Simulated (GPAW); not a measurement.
Two runs on Rb2O (R-3m).

```xyz
3
Lattice="2.1625 1.2485 5.9390 -2.1625 1.2485 5.9390 0.0000 -2.4970 5.9390" Properties=species:S:1:pos:R:3 pbc="T T T"
Rb    0.0000    0.0000    4.6645
Rb    0.0000    0.0000   13.1525
O     0.0000    0.0000    0.0000
```

The cell and positions are those that the Materials Project relaxed with its own functionals (PBE, PBE+U or r2SCAN), kept fixed.

The first (GPAW, one-shot HSE06 on LDA, PAW, 4×4×4 mesh, static) moved the gap on the mesh from 0.34 eV to 2.02 eV.

Q: What gap does the second give (GPAW, G0W0 on LDA, PAW, 4×4×4 mesh, 101 bands, screening to 60 eV, Godby-Needs plasmon pole)?

0.80 eV, that is −1.21 eV from the first. The hybrid holds a fixed share of exchange, while G0W0 computes the screening of this system.

These stock PAW sets were not made for GW.

In the G0W0 run levels were corrected at 2 k points alone, so a gap called «on the mesh» is the least over those, and an edge elsewhere would be missed.

Wall times in the study that this comes from, which may hold more runs than are used here (GPAW, Rb2O, 3 atoms, cutoff 600 eV), all on 4 MPI ranks of Arm Neoverse V2, shared host:

| run | level | k-mesh | bands | screening cutoff | frequencies | wall time |
| --- | --- | --- | --- | --- | --- | --- |
| SCF | LDA | 6×6×6 | – | – | – | 21 s |
| states at fixed density | LDA | 4×4×4 | 228 | – | – | 2.8 min |
| G0W0 | LDA | 4×4×4 | 101 | 60 eV | plasmon pole | 2.4 min |
| hybrid levels | HSE06 on LDA | 4×4×4 | – | – | – | 4.9 s |

Each time is that of one step. Some steps read the files of earlier runs, which need not all be listed here.

[Paths, hosts, dates, memory and timing lines, banners, echoed tables and standing remarks are left out of the program output.]

[Logs are printed without paths, hosts, clocks, repeated set-up lines and the standing remarks that a program may print on its own settings, such as how far it seeks lower states.]

[Runs of the session that timed out or met a known fault of the program may be left out.]

[Hosts, paths, dates, database ids (printed as entryN), source tags and the programs' standing remarks are cut or masked in the printed files.]
